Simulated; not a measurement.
# The complex V_C-H in SiC (F-43m) at charge +1

Wanted: the geometry of V_C-H at charge +1 in SiC (F-43m), and the states that it brings. We take a cell of 54 host atoms with 1 C taken out and 1 H put in.

Program: an electronic-structure code. Level of theory: plane-wave PAW DFT, r2SCAN; relaxation and single points of a defect supercell at fixed charge in a uniform background. Results are calculated unless marked as measured.

## Step 1: The starting structure

The cell holds 54 atoms: 27 Si, 26 C and 1 H. Its edges and angles: a = 9.242 Å, b = 9.242 Å, c = 9.242 Å, α = 60.0°, β = 60.0°, γ = 60.0°. It derives from SiC (space group F-43m). Nearest the centre at fractional (0.417, 0.417, 0.417): H54 at 0.19 Å, Si28 at 1.89 Å, Si32 at 1.89 Å, Si44 at 1.89 Å, Si27 at 1.89 Å, C45 at 3.08 Å, C33 at 3.08 Å, C16 at 3.08 Å. The cell carries charge +1.

Coordinates:

```xyz
54
Lattice="0.0000 6.5349 6.5349 6.5349 0.0000 6.5349 6.5349 6.5349 0.0000" Properties=species:S:1:pos:R:3 pbc="T T T"
Si    0.0000    0.0000    0.0000
C     1.0891    1.0891    1.0891
Si    2.1783    2.1783    0.0000
C     3.2674    3.2674    1.0891
Si    4.3566    4.3566    0.0000
C     5.4457    5.4457    1.0891
Si    2.1783    0.0000    2.1783
C     3.2674    1.0891    3.2674
Si    4.3566    2.1783    2.1783
C     5.4457    3.2674    3.2674
Si    6.5349    4.3566    2.1783
C     7.6240    5.4457    3.2674
Si    4.3566    0.0000    4.3566
C     5.4457    1.0891    5.4457
Si    6.5349    2.1783    4.3566
C     7.6240    3.2674    5.4457
Si    8.7132    4.3566    4.3566
C     9.8023    5.4457    5.4457
Si    0.0000    2.1783    2.1783
C     1.0891    3.2674    3.2674
Si    2.1783    4.3566    2.1783
C     3.2674    5.4457    3.2674
Si    4.3566    6.5349    2.1783
C     5.4457    7.6240    3.2674
Si    2.1783    2.1783    4.3566
C     3.2674    3.2674    5.4457
Si    4.3566    4.3566    4.3566
Si    6.5349    6.5349    4.3566
C     7.6240    7.6240    5.4457
Si    4.3566    2.1783    6.5349
C     5.4457    3.2674    7.6240
Si    6.5349    4.3566    6.5349
C     7.6240    5.4457    7.6240
Si    8.7132    6.5349    6.5349
C     9.8023    7.6240    7.6240
Si    0.0000    4.3566    4.3566
C     1.0891    5.4457    5.4457
Si    2.1783    6.5349    4.3566
C     3.2674    7.6240    5.4457
Si    4.3566    8.7132    4.3566
C     5.4457    9.8023    5.4457
Si    2.1783    4.3566    6.5349
C     3.2674    5.4457    7.6240
Si    4.3566    6.5349    6.5349
C     5.4457    7.6240    7.6240
Si    6.5349    8.7132    6.5349
C     7.6240    9.8023    7.6240
Si    4.3566    4.3566    8.7132
C     5.4457    5.4457    9.8023
Si    6.5349    6.5349    8.7132
C     7.6240    7.6240    9.8023
Si    8.7132    8.7132    8.7132
C     9.8023    9.8023    9.8023
H     5.5542    5.5542    5.3373
```

The host's dielectric constants go in as inputs: 7.06 for the electrons alone, 10.43 with the ions, computed on the host (DFPT, PBEsol, on the r2SCAN cell), and a cell off the functional's own equilibrium shifts the ionic part.

The cell's shortest repeat is 9.2 Å.

The total moment is held at 2 μB.

## Step 2: Geometry, r2SCAN

Random displacements of about 0.05 Å break the site symmetry at the start, so that the relaxation can reach a distorted minimum if there is one. Forces are taken on a 2×2×2 shifted mesh. The cell holds 1 electron fewer than the neutral one, with a uniform background that keeps it neutral on the whole. The moment is locked at 2 μB to get this spin state; other moments, where tried, are runs of their own.

qp1_M2.relax/input.yaml reads:

```yaml
crystal:
  lattice:
    - [0.0, 2.17829624, 2.17829624]
    - [2.17829624, 0.0, 2.17829624]
    - [2.17829624, 2.17829624, 0.0]
  atoms:
    - { symbol: Si, position: [0.0, 0.0, 0.0] }
    - { symbol: C, position: [0.25, 0.25, 0.25] }
  supercell: [3, 3, 3]
  defects:
    - { vacancy: 27 }
    - { interstitial: { symbol: H, position: [0.408371, 0.408371, 0.441553] } }
total_charge: 1
basis:
  ecutwfc: 500
  xc_grid: 2
hamiltonian:
  xc: r2scan
  pseudopotentials: { kind: paw, paw: { folder: soft_1 } }
kpoints:
  mp_grid: { grid: [2, 2, 2], shift: [0.5, 0.5, 0.5] }
magnetization:
  spin_polarized: true
  initial_magnetization: 2
  spin_locking: { lock_magnetization: hard }
scf:
  occupations: { method: fixed }
  max_iter: 100
output:
  forces: true
  charged_corrections:
    epsilon: 7.06
    static_epsilon: 10.43
    defect_position: [0.416667, 0.416667, 0.416667]
relax:
  f_tol: 0.02
  max_steps: 80
  random_displacement: { amplitude: 0.05, seed: 639 }
checkpoint:
  write: "../qp1_M2.relax.run"
  compress: false
  write_wavefunctions: true
  write_every: 100000
```

Run with:

```
> dft run input.yaml --threads 4 --pin off --max-ram 7536MiB --backend cpu --events-out ev --progress --plain --runs-dir out
```

Numbers of over 12 decimals in the logs are rounded to 6 here.

Log:

```text
[... repeated set-up lines and file paths are left out, and long positions are rounded to six places ...]
Warning: This run holds its total moment fixed (magnetization.spin_locking.lock_magnetization: hard) and mixes its density by anderson or broyden (scf.mixing.algorithm, typed or taken by auto). [...]
Engine: dft, aarch64-unknown-linux-gnu
Pseudopotentials: kind: paw
Pseudopotential: Si, paw, valence charge 4, recommended cutoff 500 eV (meta_gga), soft_1/Si.paw
Pseudopotential: C, paw, valence charge 4, recommended cutoff 500 eV (meta_gga), soft_1/C.paw
Pseudopotential: H, paw, valence charge 1, recommended cutoff 500 eV (meta_gga), soft_1/H.paw
Functional definition: r2SCAN
  parameter k0 = 0.174
  parameter k1 = 0.065
  parameter a1 = 4.9479
  exchange = r2scan_x(k0 = k0, k1 = k1, a1 = a1)
  correlation = r2scan_c
Crystal: 54 atoms, lattice volume = 558.142 Å³
Basis set: ecut = 500 eV, 14163 PW (Γ), exchange–correlation on 144×144×144 points (8 copies of the dense FFT grid, shifted against one another)
Bands: 161, of which v1, the nominal top of the filled ones, is band 106 counted from 1 (105 counted from 0)
Symmetry: 1 space group operations
k-points: 4 of 8 (time reversal used)
Non-local potential: Si, projectors of the file, l = 0: 2, l = 1: 2, l = 2: 1
Non-local potential: C, projectors of the file, l = 0: 2, l = 1: 2, l = 2: 1
Non-local potential: H, projectors of the file, l = 0: 2, l = 1: 1
PAW form: soft (Blöchl's): semilocal exchange-correlation on the pseudo side does not see the compensation charge
PAW frozen core: Si, regenerated for the run's functional (the file was generated under x = pbe(κ = 0.804, μ = 0.219515), c = pbe(β = 0.066725))
PAW frozen core: C, regenerated for the run's functional (the file was generated under x = pbe(κ = 0.804, μ = 0.219515), c = pbe(β = 0.066725))
PAW one-centre angular grid: Si, 302 points (default); XC on 160 Gauss nodes
PAW one-centre angular grid: C, 302 points (default); XC on 219 of its mesh's 2255 points in the sphere
PAW one-centre angular grid: H, 302 points (default); XC on 160 Gauss nodes
Initial density: superposition of atomic densities (chi_scale 0.1, normalization cell)
Starting moments: Σ|m| = 2 μB on 54 of 54 sites
Initial wavefunctions: pseudopotential atomic-orbital guess
Functional: x = r2scan, c = r2scan; τ floored in thin density (d = 2e-4 eV/Å³)
SCF iter   1: F=—  HF=-23871.602103 eV  |F-HF|=—  |Δ(HF+E_count)|=         —  Δρ=7.37e-2 (↑7.16e-2 ↓7.37e-2)  dr2=1.52e2  dr2_τ=3.71e0  dr2_m=9.03e-2  M=2.000 μB ∫|m|=2.000 μB  β_m=1.20  ethr=3.10e-3  ⟨swp⟩=5.0  Hψ=4490  notcnv=0  defer=412
preconditioner: auto → Resta (q_TF=auto, 2.322 Å⁻¹)  ε∞=3.8  [insulator: Δε(μ)=0.001 eV  Ē_g=13.578 eV  n_scr=112 (ndim 8)  ℏωp=22.9 eV  f_vac=0.000  ε∞_Penn≈3.8]
spin=Collinear: Resta preconditioning applied to the charge; magnetization (m = ρ↑ − ρ↓) channel mixes plain (no charge-response kernel on spin).
SCF iter   2: F=—  HF=-23842.029441 eV  |F-HF|=—  |Δ(HF+E_count)|=    2.96e1  Δρ=4.20e-2 (↑4.20e-2 ↓4.18e-2)  dr2=4.82e1  dr2_τ=2.02e-1  dr2_m=6.85e-3  M=2.000 μB ∫|m|=2.074 μB  β_m=1.20  ethr=3.10e-3  ⟨swp⟩=3.0  Hψ=2258  notcnv=0  defer=417  κ⁻¹=1.0e0(r=1)
SCF iter   3: F=—  HF=-23832.839210 eV  |F-HF|=—  |Δ(HF+E_count)|=    9.19e0  Δρ=1.59e-2 (↑1.58e-2 ↓1.59e-2)  dr2=3.96e0  dr2_τ=1.75e-2  dr2_m=1.58e-3  M=2.000 μB ∫|m|=2.188 μB  β_m=1.20  ethr=3.10e-3  ⟨swp⟩=3.0  Hψ=2139  notcnv=0  defer=415  κ⁻¹=5.8e-2(r=2)
SCF iter   4: F=—  HF=-23833.230404 eV  |F-HF|=—  |Δ(HF+E_count)|=   3.91e-1  Δρ=1.05e-2 (↑1.05e-2 ↓1.05e-2)  dr2=1.45e0  dr2_τ=7.39e-3  dr2_m=1.98e-4  M=2.000 μB ∫|m|=2.181 μB  β_m=1.20  ethr=1.87e-3  ⟨swp⟩=3.0  Hψ=1922  notcnv=0  defer=421  κ⁻¹=3.6e-3(r=3)
SCF iter   5: F=—  HF=-23833.471937 eV  |F-HF|=—  |Δ(HF+E_count)|=   2.42e-1  Δρ=1.36e-3 (↑1.36e-3 ↓1.27e-3)  dr2=3.83e-2  dr2_τ=3.58e-4  dr2_m=3.11e-4  M=2.000 μB ∫|m|=2.147 μB  β_m=1.20  ethr=6.85e-4  ⟨swp⟩=2.5  Hψ=1557  notcnv=0  defer=422  κ⁻¹=8.6e-5(r=4)
SCF iter   6: F=—  HF=-23833.473272 eV  |F-HF|=—  |Δ(HF+E_count)|=   1.34e-3  Δρ=8.17e-4 (↑7.90e-4 ↓8.17e-4)  dr2=1.38e-2  dr2_τ=6.44e-5  dr2_m=3.77e-5  M=2.000 μB ∫|m|=2.147 μB  β_m=1.20  ethr=1.81e-5  ⟨swp⟩=2.8  Hψ=1615  notcnv=0  defer=424  κ⁻¹=7.0e-5(r=5)
SCF iter   7: F=—  HF=-23833.475037 eV  |F-HF|=—  |Δ(HF+E_count)|=   1.77e-3  Δρ=3.74e-4 (↑3.74e-4 ↓3.70e-4)  dr2=1.93e-3  dr2_τ=1.38e-5  dr2_m=1.12e-4  M=2.000 μB ∫|m|=2.150 μB  β_m=1.20  ethr=6.53e-6  ⟨swp⟩=3.0  Hψ=1563  notcnv=0  defer=424  κ⁻¹=1.4e-5(r=6)
SCF iter   8: F=—  HF=-23833.476088 eV  |F-HF|=—  |Δ(HF+E_count)|=   1.05e-3  Δρ=3.80e-4 (↑3.80e-4 ↓2.47e-4)  dr2=2.09e-3  dr2_τ=8.79e-6  dr2_m=1.27e-4  M=2.000 μB ∫|m|=2.150 μB  β_m=1.20  ethr=9.11e-7  ⟨swp⟩=2.6  Hψ=2008  notcnv=0  defer=424  κ⁻¹=3.5e-6(r=7)
SCF iter   9: F=—  HF=-23833.476384 eV  |F-HF|=—  |Δ(HF+E_count)|=   2.96e-4  Δρ=3.73e-4 (↑3.73e-4 ↓2.28e-4)  dr2=2.10e-3  dr2_τ=7.63e-6  dr2_m=1.09e-4  M=2.000 μB ∫|m|=2.150 μB  β_m=1.20  ethr=9.11e-7  ⟨swp⟩=2.0  Hψ=1539  notcnv=0  defer=424  κ⁻¹=2.9e-7(r=8)
SCF iter  10: F=—  HF=-23833.476743 eV  |F-HF|=—  |Δ(HF+E_count)|=   3.59e-4  Δρ=3.06e-4 (↑3.06e-4 ↓2.13e-4)  dr2=1.38e-3  dr2_τ=5.05e-6  dr2_m=5.40e-5  M=2.000 μB ∫|m|=2.151 μB  β_m=1.20  ethr=9.11e-7  ⟨swp⟩=2.9  Hψ=2012  notcnv=0  defer=424  κ⁻¹=1.2e-7(r=8)
SCF iter  11: F=—  HF=-23833.476993 eV  |F-HF|=—  |Δ(HF+E_count)|=   2.50e-4  Δρ=1.95e-4 (↑1.95e-4 ↓1.47e-4)  dr2=5.75e-4  dr2_τ=2.11e-6  dr2_m=2.07e-5  M=2.000 μB ∫|m|=2.151 μB  β_m=1.20  ethr=6.50e-7  ⟨swp⟩=2.9  Hψ=2082  notcnv=0  defer=424  κ⁻¹=1.5e-6(r=8)
SCF iter  12: F=—  HF=-23833.477068 eV  |F-HF|=—  |Δ(HF+E_count)|=   7.53e-5  Δρ=6.64e-5 (↑5.96e-5 ↓6.64e-5)  dr2=6.67e-5  dr2_τ=3.24e-7  dr2_m=5.43e-6  M=2.000 μB ∫|m|=2.152 μB  β_m=1.20  ethr=2.71e-7  ⟨swp⟩=3.0  Hψ=2141  notcnv=0  defer=424  κ⁻¹=2.2e-6(r=8)
SCF iter  13: F=—  HF=-23833.477090 eV  |F-HF|=—  |Δ(HF+E_count)|=   2.16e-5  Δρ=5.22e-5 (↑5.22e-5 ↓3.06e-5)  dr2=3.61e-5  dr2_τ=1.45e-7  dr2_m=4.14e-6  M=2.000 μB ∫|m|=2.152 μB  β_m=1.20  ethr=3.15e-8  ⟨swp⟩=3.0  Hψ=1755  notcnv=0  defer=424  κ⁻¹=1.3e-4(r=8)
SCF iter  14: F=—  HF=-23833.477115 eV  |F-HF|=—  |Δ(HF+E_count)|=   2.52e-5  Δρ=5.06e-5 (↑5.06e-5 ↓1.94e-5)  dr2=3.29e-5  dr2_τ=1.46e-7  dr2_m=3.91e-6  M=2.000 μB ∫|m|=2.152 μB  β_m=1.20  ethr=1.70e-8  ⟨swp⟩=3.0  Hψ=1748  notcnv=0  defer=424  κ⁻¹=1.0e-4(r=8)
SCF iter  15: F=—  HF=-23833.477140 eV  |F-HF|=—  |Δ(HF+E_count)|=   2.46e-5  Δρ=2.89e-5 (↑2.89e-5 ↓1.38e-5)  dr2=1.21e-5  dr2_τ=5.45e-8  dr2_m=1.27e-6  M=2.000 μB ∫|m|=2.151 μB  β_m=1.20  ethr=1.55e-8  ⟨swp⟩=3.0  Hψ=2173  notcnv=0  defer=424  κ⁻¹=5.4e-4(r=8)
[...]
SCF iter   4: F=—  HF=-23835.537918 eV  |F-HF|=—  |Δ(HF+E_count)|=   1.89e-4  Δρ=3.58e-5 (↑3.58e-5 ↓3.21e-5)  dr2=2.92e-5  dr2_τ=3.83e-8  dr2_m=3.97e-7  M=2.000 μB ∫|m|=2.115 μB  β_m=1.20  ethr=3.41e-8  ⟨swp⟩=2.1  Hψ=1520  notcnv=0  defer=397  κ⁻¹=9.5e-3(r=3)
SCF iter   5: F=—  HF=-23835.537916 eV  |F-HF|=—  |Δ(HF+E_count)|=   2.85e-6  Δρ=1.88e-5 (↑1.43e-5 ↓1.88e-5)  dr2=5.40e-6  dr2_τ=1.53e-8  dr2_m=1.66e-7  M=2.000 μB ∫|m|=2.115 μB  β_m=1.20  ethr=1.38e-8  ⟨swp⟩=2.0  Hψ=1647  notcnv=0  defer=399  κ⁻¹=3.6e-3(r=4)
SCF iter   6: F=—  HF=-23835.537918 eV  |F-HF|=—  |Δ(HF+E_count)|=   1.99e-6  Δρ=7.05e-6 (↑7.05e-6 ↓6.31e-6)  dr2=8.33e-7  dr2_τ=3.99e-9  dr2_m=7.87e-8  M=2.000 μB ∫|m|=2.115 μB  β_m=1.20  ethr=2.55e-9  ⟨swp⟩=2.1  Hψ=1592  notcnv=0  defer=399  κ⁻¹=7.2e-4(r=5)
SCF iter   7: F=—  HF=-23835.537918 eV  |F-HF|=—  |Δ(HF+E_count)|=   5.10e-7  Δρ=4.35e-6 (↑4.35e-6 ↓3.77e-6)  dr2=4.07e-7  dr2_τ=1.36e-9  dr2_m=9.35e-9  M=2.000 μB ∫|m|=2.115 μB  β_m=1.20  ethr=3.93e-10  ⟨swp⟩=2.6  Hψ=1817  notcnv=0  defer=398  κ⁻¹=1.5e-4(r=6)
SCF iter   8: F=—  HF=-23835.537918 eV  |F-HF|=—  |Δ(HF+E_count)|=   5.62e-8  Δρ=1.99e-6 (↑1.68e-6 ↓1.99e-6)  dr2=6.06e-8  dr2_τ=3.78e-10  dr2_m=2.45e-9  M=2.000 μB ∫|m|=2.115 μB  β_m=1.20  ethr=4.72e-11  ⟨swp⟩=3.0  Hψ=4512  notcnv=0  κ⁻¹=4.3e-5(r=7)
SCF iter   9: F=—  HF=-23835.537918 eV  |F-HF|=—  |Δ(HF+E_count)|=   3.78e-8  Δρ=9.00e-7 (↑8.75e-7 ↓9.00e-7)  dr2=1.26e-8  dr2_τ=8.50e-11  dr2_m=6.59e-10  M=2.000 μB ∫|m|=2.115 μB  β_m=1.20  ethr=2.86e-11  ⟨swp⟩=4.0  Hψ=3442  notcnv=0  κ⁻¹=1.7e-5(r=8)
SCF iter  10: F=-23835.537918 eV  HF=-23835.537918 eV  |F-HF|=1.22e-9  |Δ(HF+E_count)|=   9.24e-9  Δρ=5.58e-7 (↑5.58e-7 ↓5.06e-7)  dr2=5.81e-9  dr2_τ=2.80e-11  dr2_m=6.19e-11  M=2.000 μB ∫|m|=2.115 μB  ethr=5.95e-12  ⟨swp⟩=4.0  Hψ=2956  notcnv=0
SCF 18 converged in 10 iterations: F = -23835.537918 eV  dr2 = 5.81e-9
relax step  18: F+E_penalty+E_count = -23835.53791824 eV  Δ(F+E_penalty+E_count) = -3.142e-4 eV  max|allowed force component| = 1.660e-2 eV/Å  Δτ_max = 0.0233 Å  (10 SCF iters, accepted)
NSCF: frozen V_eff on 4 k-points
the band table was solved once a step of the walk had ended and its energy, with any forces and stress, was formed, with the checks that follow a solve (7545 applications of the Hamiltonian). They found nothing against the state; [...]
iter 1 solved again at ethr=2.73e-12 eV; its pass at ethr=3.10e-3 eV (dr2=5.79e-9 eV) is discarded
SCF iter   1: F=—  HF=-23835.537918 eV  |F-HF|=—  |Δ(HF+E_count)|=         —  Δρ=5.58e-7 (↑5.58e-7 ↓5.06e-7)  dr2=5.80e-9  dr2_τ=2.80e-11  dr2_m=6.27e-11  M=2.000 μB ∫|m|=2.115 μB  β_m=1.20  ethr=2.73e-12  ⟨swp⟩=2.0  Hψ=4434  notcnv=0
SCF iter   2: F=-23835.537918 eV  HF=-23835.537918 eV  |F-HF|=1.11e-9  |Δ(HF+E_count)|=   1.14e-9  Δρ=3.97e-7 (↑3.97e-7 ↓3.87e-7)  dr2=3.13e-9  dr2_τ=1.44e-11  dr2_m=4.13e-12  M=2.000 μB ∫|m|=2.115 μB  ethr=2.73e-12  ⟨swp⟩=2.5  Hψ=2167  notcnv=0
SCF 19 converged in 2 iterations: F = -23835.537918 eV  dr2 = 3.13e-9
NSCF: frozen V_eff on 4 k-points
the band table was solved once a step of the walk had ended and its energy, with any forces and stress, was formed, with the checks that follow a solve (4818 applications of the Hamiltonian). They found nothing against the state; [...]
SCF converged after 2 iterations
Stability not checked: this state was not tested for a lower state beside it, because the mixer in use, unlike msr1, does not test its closes by its own steps (another_mixer; see scf.mixing.algorithm and scf.lower_state_search)
Magnetization: 2.0000 μB (107.0000 up, 105.0000 down)
Absolute magnetization: 2.1184 μB (∫|ρ↑−ρ↓|, with the PAW one-centre terms)
Spin contamination: 0.0159 ħ² per cell (⟨S²⟩ above its minimum at these occupations)
Per-site moments (μB) at R_I (Å): [(0.000340112, 0.777476), (0.000493406, 0.775653), (0.00744917, 0.775653), [... 51 left out ...]
Free energy (F): -23835.537918 eV
Harris-Foulkes:  -23835.537918 eV  (|F-HF|=1.11e-9)
Internal energy: -23835.537918 eV  (E = F + TS)
E sigma→0 (E₀):  -23835.537918 eV
Fermi energy:    11.013308 (↑ 11.089483, ↓ 9.023559) eV
--- Per-component energies (eV) ---
  E_band       = 650.355098
  E_kinetic    = 3519.080344
  E_local      = -2621.026980  (includes V_loc(G=0)·N_el)
  E_nonlocal   = 1163.944011
  E_hartree    = 900.950520
  E_xc         = -2689.143634
  E_vxc        = -3112.788123  (∫ρ·V_xc dr)
  E_paw        = -16635.996362  (= ΣΔE_a)
  E_vpaw       = -245.307884  (= ΣTr[D̂ρ^β])
  E_aug_tail   = 0.000321  (compensation charges beyond the density's cutoff)
  E_vtau       = 144.552320  (kinetic-family band-sum trace: ∫τ·v_τ [+ j·A + Jᵃ·Aᵃ] dr)
  E_ewald      = -7470.638324
  E_core_change = -2.707815  (= ΣΔE_core)
  E_smearing   = -0.000000  (= −TS)
  E_closure    = 0.000000  (closes the sum)
  E_deformation_potential = 17.914490  (in the stress; not in F)
  Σ components = -23835.537918   (vs F -23835.537918, Δ=0.00e0)
--- Forces (eV/Å), atoms counted from 1 ---
  atom   1  Si     0.00021131    -0.00007899    -0.00134790
  atom   2  C      0.00144686     0.00063402    -0.00104542
  [... 9 atoms left out ...]
  atom  12  C     -0.00091596    -0.00338786     0.00595739
  [... 3 atoms left out ...]
  atom  16  C      0.00029486    -0.00236507     0.00037419
  [... 10 atoms left out ...]
  atom  27  Si     0.00205638     0.00727373     0.00017802
  atom  28  Si    -0.01653959    -0.01598623     0.01167473
  atom  29  C      0.00090097    -0.00196749     0.00250688
  [... 2 atoms left out ...]
  atom  32  Si     0.00184650     0.00712702    -0.00527098
  atom  33  C     -0.00146469    -0.00089216    -0.00019662
  [... 10 atoms left out ...]
  atom  44  Si     0.00296757    -0.00038638    -0.00342677
  atom  45  C     -0.00245890    -0.00171597    -0.00267984
  [... 8 atoms left out ...]
  atom  54  H     -0.00078248     0.00520050    -0.01042584
  max |Σ_I F_I| component: 3.22e-3 eV/Å
--- Charged-cell corrections in eV (Makov–Payne, q = +1.000 e, ε = 10.430) ---
  F (periodic)     = -23835.537918  (uncorrected; the corrections below are reported, never added to it)
  E_corr1          = +0.242156  (monopole, q²α_M/2εL)
  F Makov-Payne    = -23835.295762  (F + E_corr1; no measured alignment; for a localised charge, not one spread in a band: unchecked)
  no potential alignment in this run, which stands beside a crystal: run the host's input off dft write-host-input, and read the two finished runs by dft place-levels (neither reads a slab, a wire or a sheet, whose cell leaves a vacuum)
--- Band table (eV; the first three rows and the last of 8) ---
  k-point 0 ↑: bands = ["-6.7864", "-5.7082", "-5.0741", "-5.0616", [... 153 left out ...] "17.8130", "17.8438", "18.0439", "18.2170"]
  k-point 1 ↑: bands = ["-6.4237", "-6.0568", "-5.6841", "-5.4002", [... 153 left out ...] "17.8357", "17.8998", "17.9770", "18.0247"]
  [... further k-points left out ...]
--- Relaxed structure (18 steps of the walk, 18 accepted, 0 SCFs on fresh bases) ---
  F+E_penalty+E_count = -23835.53791824 eV   max|allowed force component| = 1.660e-2 eV/Å
  atoms:
    - { symbol: Si, position: [0.000240, -0.001075, -0.000368] }
    - { symbol: C, position: [0.083343, 0.082806, 0.083038] }
    [... 9 atoms left out ...]
    - { symbol: C, position: [0.077979, 0.417837, 0.752399] }
    [... 3 atoms left out ...]
    - { symbol: C, position: [0.084638, 0.748078, 0.417206] }
    [... 10 atoms left out ...]
    - { symbol: Si, position: [0.332002, 0.321198, 0.329477] }
    - { symbol: Si, position: [0.322270, 0.331834, 0.682029] }
    - { symbol: C, position: [0.415773, 0.417024, 0.750631] }
    [... 2 atoms left out ...]
    - { symbol: Si, position: [0.332614, 0.680077, 0.330741] }
    - { symbol: C, position: [0.418271, 0.750969, 0.418377] }
    [... 10 atoms left out ...]
    - { symbol: Si, position: [0.682966, 0.330498, 0.320825] }
    - { symbol: C, position: [0.748074, 0.417137, 0.416255] }
    [... 8 atoms left out ...]
    - { symbol: H, position: [0.371093, 0.455898, 0.468897] }
```

Wall time 17 min (4 threads of Arm Neoverse V1, shared host); peak memory 3.2 GiB; 66 min of CPU time.

The steps of the relaxation:

| step | energy less that of the first step (eV) | largest force component (eV/Å) |
| --- | --- | --- |
| 1 | 0.0000 | 1.9837 |
| 2 | -1.4923 | 1.1269 |
| 3 | -1.9162 | 0.3715 |
| 4 | -1.9794 | 0.2690 |
| 5 | -1.9984 | 0.1636 |
| 6 | -2.0105 | 0.3052 |
| 7 | -2.0249 | 0.1780 |
| 8 | -2.0270 | 0.0915 |
| 9 | -2.0320 | 0.1159 |
| 10 | -2.0389 | 0.1217 |
| 11 | -2.0442 | 0.0973 |
| 12 | -2.0478 | 0.0591 |
| 13 | -2.0499 | 0.0661 |
| 14 | -2.0518 | 0.1275 |
| 15 | -2.0568 | 0.0872 |
| 16 | -2.0602 | 0.0621 |
| 17 | -2.0605 | 0.0351 |
| 18 | -2.0608 | 0.0166 |

The atoms that moved most (Å, from the sites as typed, ahead of the random displacement, the mean shift of all atoms taken out):

| atom | dx | dy | dz | length |
| --- | --- | --- | --- | --- |
| H54 | 0.485 | -0.063 | 0.068 | 0.494 |
| Si27 | -0.108 | -0.032 | -0.087 | 0.142 |
| Si44 | -0.104 | 0.027 | 0.089 | 0.140 |
| Si28 | 0.087 | 0.030 | -0.081 | 0.123 |
| Si32 | 0.067 | -0.019 | 0.084 | 0.109 |
| C22 | -0.038 | 0.024 | -0.026 | 0.052 |
| C43 | -0.034 | -0.026 | 0.022 | 0.048 |
| C12 | 0.020 | -0.017 | -0.026 | 0.037 |

The largest force component ends at 0.0166 eV/Å, within the tolerance of 0.02 eV/Å. The energy fell by 2.06 eV, counted from the randomly displaced start.

The atoms nearest to the centre after the run:

| atom | distance (Å) |
| --- | --- |
| H54 | 0.601 |
| Si32 | 1.988 |
| Si28 | 2.003 |
| Si44 | 2.010 |
| Si27 | 2.018 |
| C45 | 3.063 |
| C16 | 3.066 |
| C24 | 3.067 |
| C10 | 3.074 |
| C31 | 3.074 |
| C39 | 3.075 |
| C29 | 3.084 |
| C26 | 3.085 |
| C33 | 3.105 |
| C12 | 3.116 |
| C43 | 3.117 |

Neighbours of the added atoms: H54: Si28 1.66, Si32 1.77, Si44 2.41 Å.

(Part 1 of 2 ends here.)

[Logs are printed without paths, hosts, clocks, repeated set-up lines and the standing remarks that a program may print on its own settings, such as how far it seeks lower states.]

[Hosts, paths, dates, database ids (printed as entryN), source tags and the programs' standing remarks are cut or masked in the printed files.]

[A defect's name tells the site on which it was built; relaxed atoms can leave that site.]

[For some hosts the program warned that the k-mesh of the response run may be too coarse for force constants and the static dielectric constant; such warnings are not shown here.]
